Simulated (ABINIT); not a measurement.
# Beyond one shot: BP (P6_3mc)

Wanted: G0W0 and self-consistent gaps of BP (P6_3mc), with the cost of the cycles.

Calculated with ABINIT 10.8.3; LDA and many-body steps on it, plane waves.

## Step 1: The starting structure

It takes space group P6_3mc (No. 186, hexagonal). Conventional cell: a = 3.188 Å, b = 3.188 Å, c = 5.290 Å, α = 90.00°, β = 90.00°, γ = 120.00°. B has 4 P at 1.96 to 1.98 Å nearest. Nearest to P lie 4 B at 1.96 to 1.98 Å. Farther neighbours are not listed.

The cell and positions are those that the Materials Project relaxed with its own functionals (PBE, PBE+U or r2SCAN), kept fixed. This is not the form that BP usually takes at ambient conditions.

## Step 2: Empty states on the mesh, 3×3×2 mesh, 38 bands

This step: ABINIT 10.8.3; DFT, LDA, plane waves, norm-conserving pseudopotentials.

The sums over transitions need many empty states on a uniform mesh; this step solves for them.

The input, run.abi:

```
acell 3*1.0 Angstrom
rprim 
  3.188315636131 0.000000000018 0.000000000000
  -1.594157818081 2.761162336164 0.000000000000
  0.000000000000 0.000000000000 5.290073530000
ntypat 2
znucl 5 15
natom 4
typat 1 1 2 2
xred 
  0.666666666667 0.333333333333 0.500407340000
  0.333333333333 0.666666666667 0.000407340000
  0.666666666667 0.333333333333 0.874592660000
  0.333333333333 0.666666666667 0.374592660000
pp_dirpath "pseudos"
pseudos "B.upf, P.upf"
ecut 34
ngkpt 3 3 2
nshiftk 1
shiftk 0 0 0
kptopt 1
chksymbreak 0
iscf -2
irdden 1
istwfk *1
nband 38
nbdbuf 4
tolwfr 1e-09
nstep 60
prtvol 0
indata_prefix "in"
outdata_prefix "out"
tmpdata_prefix "tmp"
```

Started as:

```console
OMP_NUM_THREADS=1 mpirun -n 4 abinit run.abi > log
```

Numbers of over 12 decimals in the logs are rounded to 6 here.

Output:

```text
.Version 10.8.3 of ABINIT. v10.8.2 released Aug 2026.

 Symmetries : space group P6_3 m c (#186); Bravais hP (primitive hexag.)
[... echo of the input left out ...]
== DATASET  1 ==================================================================
-   mpi_nproc: 4, omp_nthreads: 1 (-1 if OMP is not activated)

--- !DatasetInfo
iteration_state: {dtset: 1, }
dimensions: {natom: 4, nkpt: 6, mband: 38, nsppol: 1, nspinor: 1, nspden: 1, mpw: 2994, }
cutoff_energies: {ecut:  34.0, pawecutdg:  -1.0, }
[...]
0.62011    0.65184    0.70983    0.73562    0.74804    0.74804    0.81317    0.89310
   0.92232    0.92232    1.10149    1.10149    1.12412    1.15293    1.15293    1.27100
   1.27100    1.28849    1.29975    1.43748    1.47714    1.49428
 prteigrs : prtvol=0 or 1, do not print more k-points.

== END DATASET(S) ==============================================================
================================================================================

 -outvars: echo values of variables after computation  --------
            nband          38
             nkpt           6
          spgroup         186
 [... the other variables as echoed above ...]

 Calculation completed.
```

Elapsed: 4.9 s, on 4 MPI ranks of Arm Neoverse V2, shared host; peak memory 0.25 GiB.

Numbers from this step:

| Item | Value |
| --- | --- |
| gap | 0.9249 eV |
| k of the valence top | 0, 0, 0 |
| k of the conduction bottom | 0.3333, 0.3333, 0 |
| least direct gap | 2.730 eV |
| k points computed | 6 |
| lowest point of the top converged band, above the valence top | 26.14 eV |

On this mesh the gap is 0.925 eV.

The density comes from a self-consistent run that is not shown.

## Step 3: Screening, 3×3×2 mesh, 34 bands, screening to 87.1 eV

The RPA dielectric matrix is built and inverted for each q.

This step: RPA screening on LDA, plane waves, norm-conserving pseudopotentials.

run.abi, as its differences from that of step 2:

```diff
@@ -22,10 +22,11 @@
 chksymbreak 0
-iscf -2
-irdden 1
 istwfk *1
-nband 38
-nbdbuf 4
-tolwfr 1e-09
-nstep 60
-prtvol 0
+occopt 1
+irdwfk 1
+optdriver 3
+nband 34
+ecuteps 3.2
+inclvkb 2
+awtr 1
+symchi 1
 indata_prefix "in"
```

Output:

```text
.Version 10.8.3 of ABINIT. v10.8.2 released Aug 2026.

 Symmetries : space group P6_3 m c (#186); Bravais hP (primitive hexag.)
[... echo of the input left out ...]
== DATASET  1 ==================================================================
-   mpi_nproc: 4, omp_nthreads: 1 (-1 if OMP is not activated)

--- !DatasetInfo
iteration_state: {dtset: 1, }
dimensions: {natom: 4, nkpt: 6, mband: 34, nsppol: 1, nspinor: 1, nspden: 1, mpw: 2994, }
cutoff_energies: {ecut:  34.0, pawecutdg:  -1.0, }
electrons: {nelect:   1.60000000E+01, charge:   0.00000000E+00, occopt:   1.00000000E+00, tsmear:   1.00000000E-02, }

 SCREENING: Calculation of the susceptibility and dielectric matrices

 Based on a program developped by R.W. Godby, V. Olevano, G. Onida, and L. Reining.
 Incorporated in ABINIT by V. Olevano, G.-M. Rignanese, and M. Torrent.
.Using double precision arithmetic ; gwpc =  8

[... cell and pseudopotentials left out ...]
--------------------------------------------------------------------------------

 ==== K-mesh for the wavefunctions ====
 Number of points in the irreducible wedge :     6
[... list of points left out ...]
 Together with 12 symmetry operations and time-reversal symmetry
 yields    18 points in the full Brillouin Zone.

 ==== Q-mesh for the screening function ====
 Number of points in the irreducible wedge :     6
[... list of points left out ...]
 Together with 12 symmetry operations and time-reversal symmetry
 yields    18 points in the full Brillouin Zone.

 setmesh: FFT mesh size selected  =    18x   18x   36
          total number of points  =        11664

 vcoul_init : cutoff-mode = AUXILIARY_FUNCTION
 q-points for optical limit:   1
     1)      0.000010    0.000020    0.000030

- screening: taking advantage of time-reversal symmetry
- Maximum band index for partially occupied states nbvw = 8
- Remaining bands to be divided among processors   nbcw = 26
- Number of bands treated by each node ~6

 Number of electrons calculated from density =   16.0000; Expected =   16.0000
 average of density, n =  0.050911
 r_s =    1.6738
 omega_plasma =   21.7651 [eV]

 calculating chi0 at frequencies [eV] :
  1    0.000000E+00    0.000000E+00
  2    0.000000E+00    2.176506E+01

--------------------------------------------------------------------------------
  q-point number  1        q = ( 0.000000, 0.000000, 0.000000) [r.l.u.]
--------------------------------------------------------------------------------
[... chi0 elements left out ...]
 For q-point:  0.000010 0.000020 0.000030
  dielectric constant =  12.9549
  dielectric constant without local fields =  14.2754

  Average fulfillment of the sum rule on Im[epsilon] for q-point    1 :     52.80  [%]
[... wings left out ...]
  q-point number  2        q = ( 0.333333, 0.000000, 0.000000) [r.l.u.]
--------------------------------------------------------------------------------
[... chi0 elements left out ...]
  Average fulfillment of the sum rule on Im[epsilon] for q-point    2 :     64.25  [%]

 [... 4 further q-points ...]
```

It took 2.8 s on 4 MPI ranks; peak memory 0.1 GiB.

Numbers from this step:

| Property | Result |
| --- | --- |
| ε∞ with local fields, on this mesh, along the program's q direction | 12.95 |
| the same without local fields | 14.28 |
| plasma frequency | 21.77 eV |
| plane waves in the screening matrix | 99 |

Local fields lower ε∞ by 9 %. On a Γ-centred mesh this coarse the value itself is usually too large, while a short band sum pulls it down.

## Step 4: G0W0

The self-energy is evaluated for the states that the input lists, and the levels follow from it, in one-shot runs by the linearised quasiparticle equation.

This step: G0W0 on LDA, plane waves, norm-conserving pseudopotentials.

run.abi, as its differences from that of step 3:

```diff
@@ -25,8 +25,17 @@
 irdwfk 1
-optdriver 3
+optdriver 4
 nband 34
+gwcalctyp 0
+ecutsigx 34
+symsigma 1
+nkptgw 2
+kptgw 
+  0.0000000000 0.0000000000 0.0000000000
+  0.3333333333 0.3333333333 0.0000000000
+bdgw 
+  7 10
+  6 11
 ecuteps 3.2
-inclvkb 2
-awtr 1
-symchi 1
+irdscr 1
+ppmodel 1
 indata_prefix "in"
```

Output:

```text
.Version 10.8.3 of ABINIT. v10.8.2 released Aug 2026.

 Symmetries : space group P6_3 m c (#186); Bravais hP (primitive hexag.)
[... echo of the input left out ...]
== DATASET  1 ==================================================================
-   mpi_nproc: 4, omp_nthreads: 1 (-1 if OMP is not activated)

--- !DatasetInfo
iteration_state: {dtset: 1, }
dimensions: {natom: 4, nkpt: 6, mband: 34, nsppol: 1, nspinor: 1, nspden: 1, mpw: 2994, }
cutoff_energies: {ecut:  34.0, pawecutdg:  -1.0, }
electrons: {nelect:   1.60000000E+01, charge:   0.00000000E+00, occopt:   1.00000000E+00, tsmear:   1.00000000E-02, }

 SIGMA: Calculation of the GW corrections

 Based on a program developped by R.W. Godby, V. Olevano, G. Onida, and L. Reining.
 Incorporated in ABINIT by V. Olevano, G.-M. Rignanese, and M. Torrent.
.Using double precision arithmetic ; gwpc =  8

[... cell and pseudopotentials left out ...]
--------------------------------------------------------------------------------

 ==== K-mesh for the wavefunctions ====
 Number of points in the irreducible wedge :     6
[... list of points left out ...]
 Together with 12 symmetry operations and time-reversal symmetry
 yields    18 points in the full Brillouin Zone.

 ==== Q-mesh for screening function ====
 Number of points in the irreducible wedge :     6
[... list of points left out ...]
 Together with 12 symmetry operations and time-reversal symmetry
 yields    18 points in the full Brillouin Zone.

 vcoul_init : cutoff-mode = AUXILIARY_FUNCTION
 q-points for optical limit:   1
     1)      0.000010    0.000020    0.000030
 setmesh: FFT mesh size selected  =    27x   27x   54
          total number of points  =        39366

 Number of electrons calculated from density =   16.0000; Expected =   16.0000
 average of density, n =  0.050911
 r_s =    1.6738
 omega_plasma =   21.7651 [eV]

 === KS Band Gaps ===
  >>>> For spin  1
   Minimum direct gap =   2.7295 [eV], located at k-point      :   0.0000  0.0000  0.0000
   Fundamental gap    =   0.9250 [eV], Top of valence bands at :   0.0000  0.0000  0.0000
                                       Bottom of conduction at :   0.3333  0.3333  0.0000
 SIGMA fundamental parameters:
 PLASMON POLE MODEL  1
 number of plane-waves for SigmaX                 2973
 number of plane-waves for SigmaC and W             99
 number of plane-waves for wavefunctions          2973
 number of bands                                    34
 number of independent spin polarizations            1
 number of spinorial components                      1
 number of k-points in IBZ                           6
 number of q-points in IBZ                           6
 number of symmetry operations                      12
 number of k-points in BZ                           18
 number of q-points in BZ                           18
 number of frequencies for dSigma/dE                 9
 frequency step for dSigma/dE [eV]                0.25
 number of omega for Sigma on real axis              0
 max omega for Sigma on real axis  [eV]           0.00
 zcut for avoiding poles [eV]                     0.10

 EPSILON^-1 parameters (SCR file):
 dimension of the eps^-1 matrix on file             99
 dimension of the eps^-1 matrix used                99
 number of plane-waves for wavefunctions          2973
 number of bands                                    34
 number of q-points in IBZ                           6
 number of frequencies                               2
 number of real frequencies                          1
 number of imag frequencies                          1

 matrix elements of self-energy operator (all in [eV])

 Perturbative Calculation

--- !SelfEnergy_ee
iteration_state: {dtset: 1, }
kpoint     : [   0.000,    0.000,    0.000, ]
spin       : 1
KS_gap     :    2.730
QP_gap     :    3.553
Delta_QP_KS:    0.824
data: !SigmaeeData |
     Band     E0 <VxcDFT>   SigX SigC(E0)      Z dSigC/dE  Sig(E)    E-E0       E
        7   7.603 -13.385 -15.355   2.350   0.801  -0.248 -13.080   0.305   7.908
        8   7.603 -13.385 -15.355   2.350   0.801  -0.248 -13.080   0.305   7.908
        9  10.332 -11.841  -6.800  -3.639   0.805  -0.242 -10.712   1.128  11.461
       10  10.332 -11.841  -6.800  -3.639   0.805  -0.242 -10.712   1.128  11.461

--- !SelfEnergy_ee
iteration_state: {dtset: 1, }
kpoint     : [   0.333,    0.333,    0.000, ]
spin       : 1
KS_gap     :    5.738
QP_gap     :    6.682
Delta_QP_KS:    0.943
data: !SigmaeeData |
     Band     E0 <VxcDFT>   SigX SigC(E0)      Z dSigC/dE  Sig(E)    E-E0       E
        6   2.580 -12.132 -15.354   3.277   0.780  -0.281 -12.089   0.043   2.623
        7   2.580 -12.132 -15.354   3.277   0.780  -0.281 -12.089   0.043   2.623
        8   2.790 -12.129 -15.324   3.221   0.783  -0.277 -12.109   0.021   2.810
        9   8.528 -10.277  -5.701  -3.403   0.821  -0.218  -9.313   0.964   9.492
       10  14.875 -12.471  -5.829  -4.808   0.783  -0.277 -11.035   1.437  16.312
       11  14.875 -12.471  -5.829  -4.808   0.783  -0.277 -11.035   1.437  16.312

== END DATASET(S) ==============================================================
================================================================================

 -outvars: echo values of variables after computation  --------
           etotal      0.0000000000E+00
            nband          34
             nkpt           6
          spgroup         186
 [... the other variables as echoed above ...]

 Calculation completed.
```

Wall time 2.2 s (4 MPI ranks); peak memory 0.1 GiB; 8.5 s of CPU time.

Numbers from this step:

```yaml
g0w0_gap_on_the_points_computed: 1.584 eV
starting_gap_on_the_mesh: 0.9249 eV
k_of_the_valence_top: 0, 0, 0
k_of_the_conduction_bottom: 0.3333, 0.3333, 0
z_at_the_valence_top: 0.801
z_at_the_conduction_bottom: 0.821
least_direct_g0w0_gap_on_the_computed_points: 3.553 eV
```

The gap on the mesh goes from 0.92 eV to 1.58 eV, a correction of +0.66 eV.

## Step 5: QSGW, cycle 1

This step: QSGW on LDA, plane waves, norm-conserving pseudopotentials.

run.abi, as its differences from that of step 4:

```diff
@@ -27,12 +27,20 @@
 nband 34
-gwcalctyp 0
+gwcalctyp 28
 ecutsigx 34
-symsigma 1
-nkptgw 2
+symsigma 0
+nkptgw 6
 kptgw 
   0.0000000000 0.0000000000 0.0000000000
+  0.3333333333 0.0000000000 0.0000000000
   0.3333333333 0.3333333333 0.0000000000
+  0.0000000000 0.0000000000 0.5000000000
+  0.3333333333 0.0000000000 0.5000000000
+  0.3333333333 0.3333333333 0.5000000000
 bdgw 
-  7 10
-  6 11
+  1 14
+  1 14
+  1 14
+  1 14
+  1 14
+  1 14
 ecuteps 3.2
@@ -40,2 +48,3 @@
 ppmodel 1
+rhoqpmix 0.3
 indata_prefix "in"
```

Output:

```text
.Version 10.8.3 of ABINIT. v10.8.2 released Aug 2026.

 Symmetries : space group P6_3 m c (#186); Bravais hP (primitive hexag.)
[... echo of the input left out ...]
== DATASET  1 ==================================================================
-   mpi_nproc: 4, omp_nthreads: 1 (-1 if OMP is not activated)

--- !DatasetInfo
iteration_state: {dtset: 1, }
dimensions: {natom: 4, nkpt: 6, mband: 34, nsppol: 1, nspinor: 1, nspden: 1, mpw: 2994, }
cutoff_energies: {ecut:  34.0, pawecutdg:  -1.0, }
electrons: {nelect:   1.60000000E+01, charge:   0.00000000E+00, occopt:   1.00000000E+00, tsmear:   1.00000000E-02, }

 SIGMA: Calculation of the GW corrections

 Based on a program developped by R.W. Godby, V. Olevano, G. Onida, and L. Reining.
 Incorporated in ABINIT by V. Olevano, G.-M. Rignanese, and M. Torrent.
.Using double precision arithmetic ; gwpc =  8

[... cell and pseudopotentials left out ...]
--------------------------------------------------------------------------------

 ==== K-mesh for the wavefunctions ====
 Number of points in the irreducible wedge :     6
[... list of points left out ...]
 Together with 12 symmetry operations and time-reversal symmetry
 yields    18 points in the full Brillouin Zone.

 ==== Q-mesh for screening function ====
 Number of points in the irreducible wedge :     6
[... list of points left out ...]
 Together with 12 symmetry operations and time-reversal symmetry
 yields    18 points in the full Brillouin Zone.

 vcoul_init : cutoff-mode = AUXILIARY_FUNCTION
 q-points for optical limit:   1
     1)      0.000010    0.000020    0.000030
 setmesh: FFT mesh size selected  =    27x   27x   54
          total number of points  =        39366

 Number of electrons calculated from density =   16.0000; Expected =   16.0000
[...]
data: !SigmaeeData |
     Band     E_DFT   <VxcDFT>   E(N-1)  <Hhartree>   SigX  SigC[E(N-1)]    Z     dSigC/dE  Sig[E(N)]  DeltaE  E(N)_pert E(N)_diago
[...]
--- !SelfEnergy_ee
iteration_state: {dtset: 1, }
kpoint     : [   0.333,    0.333,    0.500, ]
spin       : 1
KS_gap     :    5.978
QP_gap     :    7.155
Delta_QP_KS:    1.177
data: !SigmaeeData |
     Band     E_DFT   <VxcDFT>   E(N-1)  <Hhartree>   SigX  SigC[E(N-1)]    Z     dSigC/dE  Sig[E(N)]  DeltaE  E(N)_pert E(N)_diago
[...]
13    15.695   -12.293    15.695    27.988    -5.389    -5.148     1.000     0.000   -10.536     1.757    17.452    17.455
       14    15.695   -12.293    15.695    27.988    -5.389    -5.148     1.000     0.000   -10.537     1.757    17.451    17.456

 New Fermi energy :        3.245010E-01 Ha ,    8.830122E+00 eV
 New Exchange energy :    -4.939439E+00 Ha ,   -1.344090E+02 eV

 === QP Band Gaps ===
  >>>> For spin  1
   Minimum direct gap =   3.8038 [eV], located at k-point      :   0.0000  0.0000  0.0000
   Fundamental gap    =   1.7463 [eV], Top of valence bands at :   0.0000  0.0000  0.0000
                                       Bottom of conduction at :   0.3333  0.3333  0.0000

 writing QP data on file : out_QPS

 Convergence of QP corrections
 >>>>> For spin  1 <<<<<
.  kptgw no:  1; Maximum DeltaE = (   1.713  -0.000) for band index: 13
.  kptgw no:  2; Maximum DeltaE = (   1.701   0.000) for band index: 14
.  kptgw no:  3; Maximum DeltaE = (   1.837  -0.000) for band index: 10
.  kptgw no:  4; Maximum DeltaE = (   1.544  -0.000) for band index: 11
.  kptgw no:  5; Maximum DeltaE = (   1.757  -0.000) for band index: 13
.  kptgw no:  6; Maximum DeltaE = (   1.757  -0.001) for band index: 13

== END DATASET(S) ==============================================================
================================================================================

 -outvars: echo values of variables after computation  --------
           etotal      0.0000000000E+00
            nband          34
             nkpt           6
          spgroup         186
 [... the other variables as echoed above ...]

 Calculation completed.
```

The job ended after 6.7 s (4 MPI ranks; peak memory 0.57 GiB).

This step gave:

```yaml
quasiparticle_gap_on_the_mesh: 1.746 eV
gap_of_the_density_functional_on_the_mesh: 0.9249 eV
k_of_the_valence_top: 0, 0, 0
k_of_the_conduction_bottom: 0.3333, 0.3333, 0
z_at_the_valence_top: 1
z_at_the_conduction_bottom: 1
least_direct_quasiparticle_gap_on_the_computed_points: 3.804 eV
```

Against G0W0 in ABINIT (3×3×2 mesh, 34 bands, screening to 87.1 eV, Godby-Needs plasmon pole), the gap moves by +0.162 eV.

[end of part 1 of 3]

[Paths, hosts, dates, memory and timing lines, banners, echoed tables and standing remarks are left out of the program output.]

[Logs are printed without paths, hosts, clocks, repeated set-up lines and the standing remarks that a program may print on its own settings, such as how far it seeks lower states.]

[Runs of the session that timed out or met a known fault of the program may be left out.]

[Hosts, paths, dates, database ids (printed as entryN), source tags and the programs' standing remarks are cut or masked in the printed files.]

[G0W0 gaps are taken among the corrected bands and points alone; a level outside them can change the order at an edge.]

[Where the unnamed code stands beside ABINIT at settings called matched, ABINIT's density can come from a denser mesh and the files from another edition; pairs whose starting gaps differed by over 0.03 eV were left out, so agreement reads better than it is.]
